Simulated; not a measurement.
# BN (F-43m): V_N-H, q = +1, part 2 of 2

Wanted: the geometry of V_N-H at charge +1 in BN (F-43m), and the states that it brings. We take a cell of 72 host atoms with 1 N taken out and 1 H put in.

Plane-wave PAW DFT, PBEsol; relaxation and single points of a defect supercell at fixed charge in a uniform background.

So far. Step 2 (Relaxing the atoms, PBEsol): Neighbours of the added atoms: H72: B37 1.25, B44 1.92, B60 1.92 Å.

## Step 3: Single point

Level of this step: plane-wave PAW DFT, PBEsol; single point of a charged defect supercell on the structure relaxed with PBEsol.

The relaxed structure is kept and the sampling changed to a 2×2×2 shifted mesh. This run also reports how far each state near the gap is spread, and the spin density at the nuclei.

The sampling is now a 2×2×2 shifted mesh.

Contents of qp1_M1.point/input.yaml:

```yaml
crystal:
  checkpoint: "../qp1_M1.relax.run"
  host: checkpoint
total_charge: 1
basis:
  ecutwfc: 420
  xc_grid: 2
hamiltonian:
  xc: pbesol
kpoints:
  mp_grid: { grid: [2, 2, 2], shift: [0.5, 0.5, 0.5] }
magnetization:
  spin_polarized: true
  initial_magnetization: 1
  spin_locking: { lock_magnetization: hard }
scf:
  occupations: { method: fermi_dirac, width: 0.01 }
  max_iter: 80
output:
  forces: true
  eigenvalues: true
  charged_corrections:
    epsilon: 4.63
    static_epsilon: 6.91
    defect_position: [0.416667, 0.416667, 0.5625]
  eigenstates: { localisation: true }
  populations: true
  efg: {}
checkpoint:
  read: "../qp1_M1.relax.run"
  write: "../qp1_M1.point.run"
  compress: false
  write_wavefunctions: false
  write_every: 100000
```

The run is started by

```
> dft run input.yaml --threads 2 --pin off --max-ram 3768MiB --backend cpu --events-out ev --progress --plain --runs-dir out
```

Numbers of over 12 decimals in the logs are rounded to 6 here.

Output:

```text
[...]
Warning: at least one further symmetry operation maps every atom of the structure, as the run holds it, onto an atom to within 2.48e-5 (fractional), and is not used: no operation is sought that the atoms, as the run holds them, miss by more than 2.00e-5, [...]
crystal.checkpoint: the structure is that of <dir>, a `relax` run, at its step 19: its result, under pbesol at a charge of 1 e; 72 atoms read, 0 with a starting moment; crystal.structure_sha256 for this input is
[...]
Crystal: 72 atoms, lattice volume = 421.935 Å³
Basis set: ecut = 420 eV, 8255 PW (Γ), exchange–correlation on 108×108×144 points (8 copies of the dense FFT grid, shifted against one another)
Bands: 214, of which v1, the nominal top of the filled ones, is band 142 counted from 1 (141 counted from 0)
Symmetry: 1 space group operations
[...]
k-points: 4 of 8 (time reversal used)
[...]
Starting moments: Σ|m| = 1 μB on 72 of 72 sites; this step starts from the density that it was given
[...]
iter 1 solved again at ethr=1.04e-5 eV; its pass at ethr=3.10e-3 eV (dr2=2.93e-2 eV) is discarded
[...]
SCF iter   7: F=-18861.234033 eV  HF=-18861.234033 eV  |F-HF|=4.26e-10  |Δ(HF+E_count)|=   1.90e-8  Δρ=6.00e-7 (↑6.00e-7 ↓5.79e-7)  dr2=3.32e-9  dr2_m=1.38e-10  M=1.000 μB ∫|m|=1.068 μB  ethr=3.05e-11  ⟨swp⟩=3.0  Hψ=3926  notcnv=0
SCF 1 converged in 7 iterations: F = -18861.234033 eV  dr2 = 3.32e-9
[...]
SCF converged after 7 iterations
Stability checked in part: among states of this total moment the steps that led to this state did not find it unstable. No probe was made; neither looks for a lower state of another moment (fixed_total_moment; see scf.lower_state_search)
Magnetization: 1.0000 μB (142.0000 up, 141.0000 down)
Absolute magnetization: 1.0690 μB (∫|ρ↑−ρ↓|, with the PAW one-centre terms)
[...]
Per-site moments (μB) at R_I (Å): [(9.682513995080715e-5, 0.642701), (-1.7569728057341548e-6, 0.640965), (0.000152392, 0.643057), [... 69 left out ...]
Free energy (F): -18861.234033 eV
[...]
Internal energy: -18861.234033 eV  (E = F + TS)
E sigma→0 (E₀):  -18861.234033 eV
Fermi energy:    14.123370 (↑ 14.262958, ↓ 12.575366) eV
[...]
--- Forces (eV/Å), atoms counted from 1 ---
  atom   1  B      0.02878387     0.02898920     0.06860217
  atom   2  N     -0.02737259    -0.02737669    -0.06600421
  [... 13 atoms left out ...]
  atom  16  N      0.01300670    -0.11218291    -0.13208715
  [... 15 atoms left out ...]
  atom  32  N     -0.11200369     0.01306623    -0.13191191
  [... 4 atoms left out ...]
  atom  37  B     -0.04613374    -0.04592489     0.15636659
  atom  38  B      0.10086838     0.10181283     0.04363438
  [... 4 atoms left out ...]
  atom  43  N      0.00930369     0.04043874    -0.08752159
  atom  44  B      0.05665330    -0.03443840     0.07175720
  [... 8 atoms left out ...]
  atom  53  N     -0.07337176     0.00120060     0.12530094
  [... 5 atoms left out ...]
  atom  59  N      0.04081278     0.00923296    -0.08804860
  atom  60  B     -0.03357946     0.05669894     0.07122617
  [... 11 atoms left out ...]
  atom  72  H     -0.02555304    -0.02560289    -0.04275892
  max |Σ_I F_I| component: 1.47e-4 eV/Å
--- PAW observables at the nuclei: V_zz in 10²¹ V/m², potentials from the cell's mean, atoms counted from 1 ---
  [... 30 lines on atoms farther from the defect left out ...]
  atom  16  N  V_zz =    -0.869955   η = 0.4846   by run symmetry: allowed
            electrostatic potential = -517.198330 V   contact ρ = 1401.214451 e/Å³   contact ρ_s (e/Å³): all electrons -0.021707, valence -0.023838
  [... 30 lines on atoms farther from the defect left out ...]
  atom  32  N  V_zz =    -0.870078   η = 0.4846   by run symmetry: allowed
[...]
atom  37  B  V_zz =    -0.630288   η = 0.0648   by run symmetry: allowed
[...]
atom  38  B  V_zz =    +2.229452   η = 0.0677   by run symmetry: allowed
[...]
atom  43  N  V_zz =    -0.877678   η = 0.4572   by run symmetry: allowed
[...]
atom  44  B  V_zz =    +2.044276   η = 0.1101   by run symmetry: allowed
[...]
atom  53  N  V_zz =    -0.991471   η = 0.5853   by run symmetry: allowed
[...]
atom  59  N  V_zz =    -0.877704   η = 0.4563   by run symmetry: allowed
[...]
atom  60  B  V_zz =    +2.045082   η = 0.1099   by run symmetry: allowed
[...]
atom  72  H  V_zz =    +1.167570   η = 0.0113   by run symmetry: allowed
[...]
--- Charged-cell corrections in eV (Makov–Payne, q = +1.000 e, ε = 4.630 of the electrons, 6.910 with the ions) ---
[...]
E_corr1          = +0.589293  (monopole, q²α_M/2εL)
  F Makov-Payne    = n/a  (the rows are of the electrons' constant alone; dft place-levels tells what screens the charge)
[...]
--- Band table (eV; the first three rows and the last of 8) ---
[...]
[... further k-points left out ...]
--- Löwdin populations: 72 sites ---
  site symbol       q [e]    m [muB]
     0      B      2.6938     0.0003
     1      N      5.2607     0.0001
  [... 13 atoms left out ...]
    15      N      5.2535    -0.0027
  [... 15 atoms left out ...]
    31      N      5.2535    -0.0027
  [... 4 atoms left out ...]
    36      B      2.8955     0.2401
    37      B      2.6912     0.1704
  [... 4 atoms left out ...]
    42      N      5.2527    -0.0030
    43      B      2.7017     0.1961
  [... 8 atoms left out ...]
    52      N      5.2525    -0.0022
  [... 5 atoms left out ...]
    58      N      5.2527    -0.0030
    59      B      2.7017     0.1960
  [... 11 atoms left out ...]
    71      H      0.9359     0.0196
  spilling = 0.003505 (of n_electrons = 283.000000)
```

Elapsed: 2.3 min, on 2 threads of AMD EPYC 7R43, shared host; peak memory 1.6 GiB.

Under PBEsol at a 2×2×2 shifted mesh the largest force component on this structure is 0.27 eV/Å, so it isn't at rest in these settings.

From eigenstates.tsv, first k-point; energies on the run's zero. The participation number counts the atoms that a state is spread over, of 72; bands count from 0.

```csv
spin,band,energy (eV),occupation,participation,largest share on,share
down,135,9.686,1.00,50.0,N24,0.04
down,136,9.964,1.00,51.6,N65,0.04
down,137,9.993,1.00,48.0,N24,0.03
down,138,10.201,1.00,46.8,N65,0.04
down,139,10.643,1.00,45.9,N18,0.04
down,140,10.750,1.00,45.8,N18,0.04
down,141,14.442,0.00,11.1,H72,0.17
down,142,15.398,0.00,8.6,B38,0.30
down,143,15.766,0.00,8.1,B44,0.23
down,144,16.462,0.00,66.2,B11,0.02
down,145,17.221,0.00,67.2,B13,0.03
up,136,9.947,1.00,51.3,N65,0.04
up,137,9.982,1.00,47.7,N24,0.04
up,138,10.189,1.00,45.4,N65,0.04
up,139,10.633,1.00,45.5,N18,0.04
up,140,10.736,1.00,45.5,N18,0.04
up,141,13.742,1.00,10.9,H72,0.17
up,142,15.003,0.00,7.7,B38,0.32
up,143,15.313,0.00,7.4,B44,0.24
up,144,16.421,0.00,66.4,B11,0.02
up,145,17.187,0.00,68.0,B13,0.02
up,146,17.500,0.00,67.4,B38,0.03
```

Under PBEsol at the first k-point of a 2×2×2 shifted mesh, the highest filled state is spin up, spread over 11 of 72 atoms, and the lowest empty one, 0.70 eV above it, is spin down, spread over 11 of 72 atoms.

Valence electrons by atom (Löwdin), nearest atoms first, with the excess over far atoms of the same element, which can also hold differences between inequivalent host sites (the log counts sites from 0):

```csv
atom,distance from the centre (Å),electrons,excess
H72,0.44,0.936,-
B37,1.69,2.895,0.205
B60,1.72,2.702,0.011
B44,1.73,2.702,0.011
B38,1.74,2.691,0.001
N53,2.52,5.252,-0.008
N32,2.52,5.253,-0.007
N59,2.52,5.253,-0.008
```

The largest moments in the atoms' spheres: B37 0.05, H72 0.05, B44 0.05, B60 0.05, B38 0.04, N30 0.01 μB.

Contact couplings A = (2/3) μ0 ge μB gN μN ρs / (2S h), for each element's most abundant magnetic isotope:

```csv
atom,isotope,distance from the centre (Å),contact spin density (e/Å³),A (MHz)
H72,1H,0.44,0.217,143.7
B37,11B,1.69,0.629,133.8
B44,11B,1.73,0.200,42.5
B60,11B,1.72,0.200,42.5
B38,11B,1.74,0.154,32.8
B29,11B,3.92,0.0736,15.6
B13,11B,3.93,0.0736,15.6
B35,11B,3.94,0.0414,8.8
B5,11B,3.93,0.0381,8.1
N30,14N,2.56,0.136,6.5
```

## Step 4: A variation

The first relaxation is repeated from another random start, with a change in its input.

Contents of qp1_M1.try0/input.yaml:

```yaml
crystal:
  lattice:
    - [0.0, 1.8028977, 1.8028977]
    - [1.8028977, 0.0, 1.8028977]
    - [1.8028977, 1.8028977, 0.0]
  atoms:
    - { symbol: B, position: [0.0, 0.0, 0.0] }
    - { symbol: "N", position: [0.25, 0.25, 0.25] }
  supercell: [3, 3, 4]
  defects:
    - { vacancy: 37 }
    - { interstitial: { symbol: H, position: [0.424066, 0.394467, 0.56805] } }
total_charge: 1
basis:
  ecutwfc: 420
  xc_grid: 2
hamiltonian:
  xc: pbesol
kpoints:
  mp_grid: { grid: [1, 1, 1], shift: [0.25, 0.25, 0.25] }
magnetization:
  spin_polarized: true
  initial_magnetization: 1
  spin_locking: { lock_magnetization: hard }
scf:
  occupations: { method: gaussian, width: 0.3 }
  max_iter: 80
output:
  forces: true
  charged_corrections:
    epsilon: 4.63
    static_epsilon: 6.91
    defect_position: [0.416667, 0.416667, 0.5625]
relax:
  f_tol: 0.01
  max_steps: 40
  random_displacement: { amplitude: 0.08, seed: 9883 }
```

Output:

```text
[...]
Crystal: 72 atoms, lattice volume = 421.935 Å³
Basis set: ecut = 420 eV, 8255 PW (Γ), exchange–correlation on 108×108×144 points (8 copies of the dense FFT grid, shifted against one another)
Bands: 214, of which v1, the nominal top of the filled ones, is band 142 counted from 1 (141 counted from 0)
Symmetry: 1 space group operations
k-points: 1
[...]
Starting moments: Σ|m| = 1 μB on 72 of 72 sites
[...]
SCF iter   1: F=—  HF=-18875.668799 eV  |F-HF|=—  |Δ(HF+E_count)|=         —  Δρ=7.42e-2 (↑7.33e-2 ↓7.42e-2)  dr2=7.53e1  dr2_m=1.49e-1  M=1.000 μB ∫|m|=1.002 μB  β_m=0.30  ethr=3.10e-3  ⟨swp⟩=6.0  Hψ=1972  notcnv=0
[...]
SCF iter   9: F=-18850.024453 eV  HF=-18850.024453 eV  |F-HF|=2.90e-8  |Δ(HF+E_count)|=   4.40e-7  Δρ=2.26e-6 (↑2.26e-6 ↓2.06e-6)  dr2=6.13e-8  dr2_m=1.41e-9  M=1.000 μB ∫|m|=1.052 μB  ethr=1.93e-10  ⟨swp⟩=3.0  Hψ=905  notcnv=0
SCF 1 converged in 9 iterations: F = -18850.024453 eV  dr2 = 6.13e-8
[...]
relax step   1: F+E_penalty+E_count = -18850.02445336 eV  Δ(F+E_penalty+E_count) = +0.000e0 eV  max|allowed force component| = 4.514e0 eV/Å  Δτ_max = 0.0000 Å  (9 SCF iters, dr2 threshold 2.50e-6 eV, accepted)
[...]
relax step   2: F+E_penalty+E_count = -18857.05897187 eV  Δ(F+E_penalty+E_count) = -7.035e0 eV  max|allowed force component| = 2.571e0 eV/Å  Δτ_max = 0.1353 Å  (7 SCF iters, dr2 threshold 1.00e-4 eV, accepted)
[...]
atom  38  B     -0.00218866    -0.00165850    -0.00206087
  atom  39  N     -0.00158075    -0.00160833     0.00172162
  [... 3 atoms left out ...]
  atom  43  N     -0.00001008    -0.00060842     0.00156390
  atom  44  B     -0.00116540     0.00265722     0.00126934
  atom  45  N      0.00147701    -0.00029783     0.00079466
  [... 13 atoms left out ...]
  atom  59  N     -0.00085383    -0.00026937     0.00141461
  atom  60  B      0.00257885    -0.00103077     0.00149730
  atom  61  N     -0.00017867     0.00101372    -0.00006515
  [... 10 atoms left out ...]
  atom  72  H     -0.00243842    -0.00314328    -0.00601474
  max |Σ_I F_I| component: 1.68e-6 eV/Å
--- Charged-cell corrections in eV (Makov–Payne, q = +1.000 e, ε = 6.910) ---
[...]
E_corr1          = +0.394852  (monopole, q²α_M/2εL)
[...]
--- Band table (eV) ---
[...]
--- Relaxed structure (11 steps of the walk, 9 accepted, 0 SCFs on fresh bases) ---
  F+E_penalty+E_count = -18859.62725965 eV   max|allowed force component| = 6.015e-3 eV/Å
  atoms:
    - { symbol: B, position: [0.000273, 0.000624, -0.000279] }
    - { symbol: N, position: [0.083434, 0.083787, 0.062837] }
    [... 34 atoms left out ...]
    - { symbol: B, position: [0.326034, 0.326387, 0.489298] }
    - { symbol: B, position: [0.325364, 0.325713, 0.766829] }
    - { symbol: N, position: [0.416658, 0.417010, 0.814396] }
    [... 3 atoms left out ...]
    - { symbol: N, position: [0.418443, 0.751751, 0.310201] }
    - { symbol: B, position: [0.327771, 0.695510, 0.488394] }
    - { symbol: N, position: [0.418183, 0.748927, 0.561076] }
    [... 13 atoms left out ...]
    - { symbol: N, position: [0.751396, 0.418796, 0.310204] }
    - { symbol: B, position: [0.695154, 0.328122, 0.488398] }
    - { symbol: N, position: [0.748582, 0.418533, 0.561075] }
    [... 10 atoms left out ...]
    - { symbol: H, position: [0.392149, 0.392454, 0.615908] }
[key lines of the parts left out:]
SCF converged after 6 iterations
Magnetization: 1.0000 μB (142.0000 up, 141.0000 down)
Free energy (F): -18859.627260 eV
Fermi energy:    14.056082 (↑ 14.368468, ↓ 12.562503) eV
```

Run time: 4.5 min. Hardware: 2 threads; peak memory 1.3 GiB; 8.4 min of CPU time.

The run converged with other settings, drawn as a test and not checked for convergence; the results below rest on the first set.

What was changed: wide smearing.

Its energy stands 0.012 eV below that of the sound run.

From the caveats of place-levels on the PBEsol run of this state at a 2×2×2 shifted mesh, each cut to its opening words:

- charge +1 (1 μB): how wide its charge is, is not read beside other atoms or cores, and a band state would take no correction
- charge +1 (1 μB): its alignment with the host at atomic sites is doubtful: the mean over the far sites moves by -0.0831 eV from their farther parts to their nearer, more than [...]

## Step 5: What came out

```yaml
charge: +1
total_moment: 1.00 μB, locked in the input
energy_gained_in_the_first_finished_relaxation_of_this_state_as_set_up: 9.56 eV, from the start as set up
largest_displacement_from_the_places_given_at_the_start: 0.42 Å
atoms_nearest_to_the_centre: H 0.44, B 1.69, B 1.72, B 1.73, B 1.74, N 2.52, N 2.52, N 2.52, N 2.53, N 2.53, N 2.53, N 2.56, N 2.56, N 2.56 Å
correction_by_place_levels_image_charge_and_alignment_pbesol: 0.13 eV
highest_filled_state_at_the_first_k_point: spin up, spread over 11 of 72 atoms
lowest_empty_state_at_the_first_k_point: 0.70 eV above it, spin down, spread over 11 of 72 atoms
```

What this shows: At charge +1 the cell relaxes by 9.56 eV from its start (a figure that depends in part on that start) in its first finished relaxation; after the last one (PBEsol) atoms stand up to 0.42 Å from the places given at the start; at the first k-point the highest filled state is spread over 11 of 72 atoms and the lowest empty one lies 0.70 eV above it. place-levels (PBEsol) holds charge +1 at 1 μB, and puts (+2/+1) at 2.07 eV and (+1/0) at 2.51 eV above the valence top, with a gap of 4.26 eV. The energy fell by 9.561 eV from the randomly displaced start; against the sites as typed, H72 ends farthest off, by 0.42 Å, once the mean shift is taken out. Keep in mind: the images are only 7.6 Å apart; PBEsol makes the gap too small and tends to spread out bound carriers; force components of up to 0.27 eV/Å remain in a run at the final settings.

[Logs are printed without paths, hosts, clocks, repeated set-up lines and the standing remarks that a program may print on its own settings, such as how far it seeks lower states.]

[Hosts, paths, dates, database ids (printed as entryN), source tags and the programs' standing remarks are cut or masked in the printed files.]

[A defect's name tells the site on which it was built; relaxed atoms can leave that site.]

[For some hosts the program warned that the k-mesh of the response run may be too coarse for force constants and the static dielectric constant; such warnings are not shown here.]
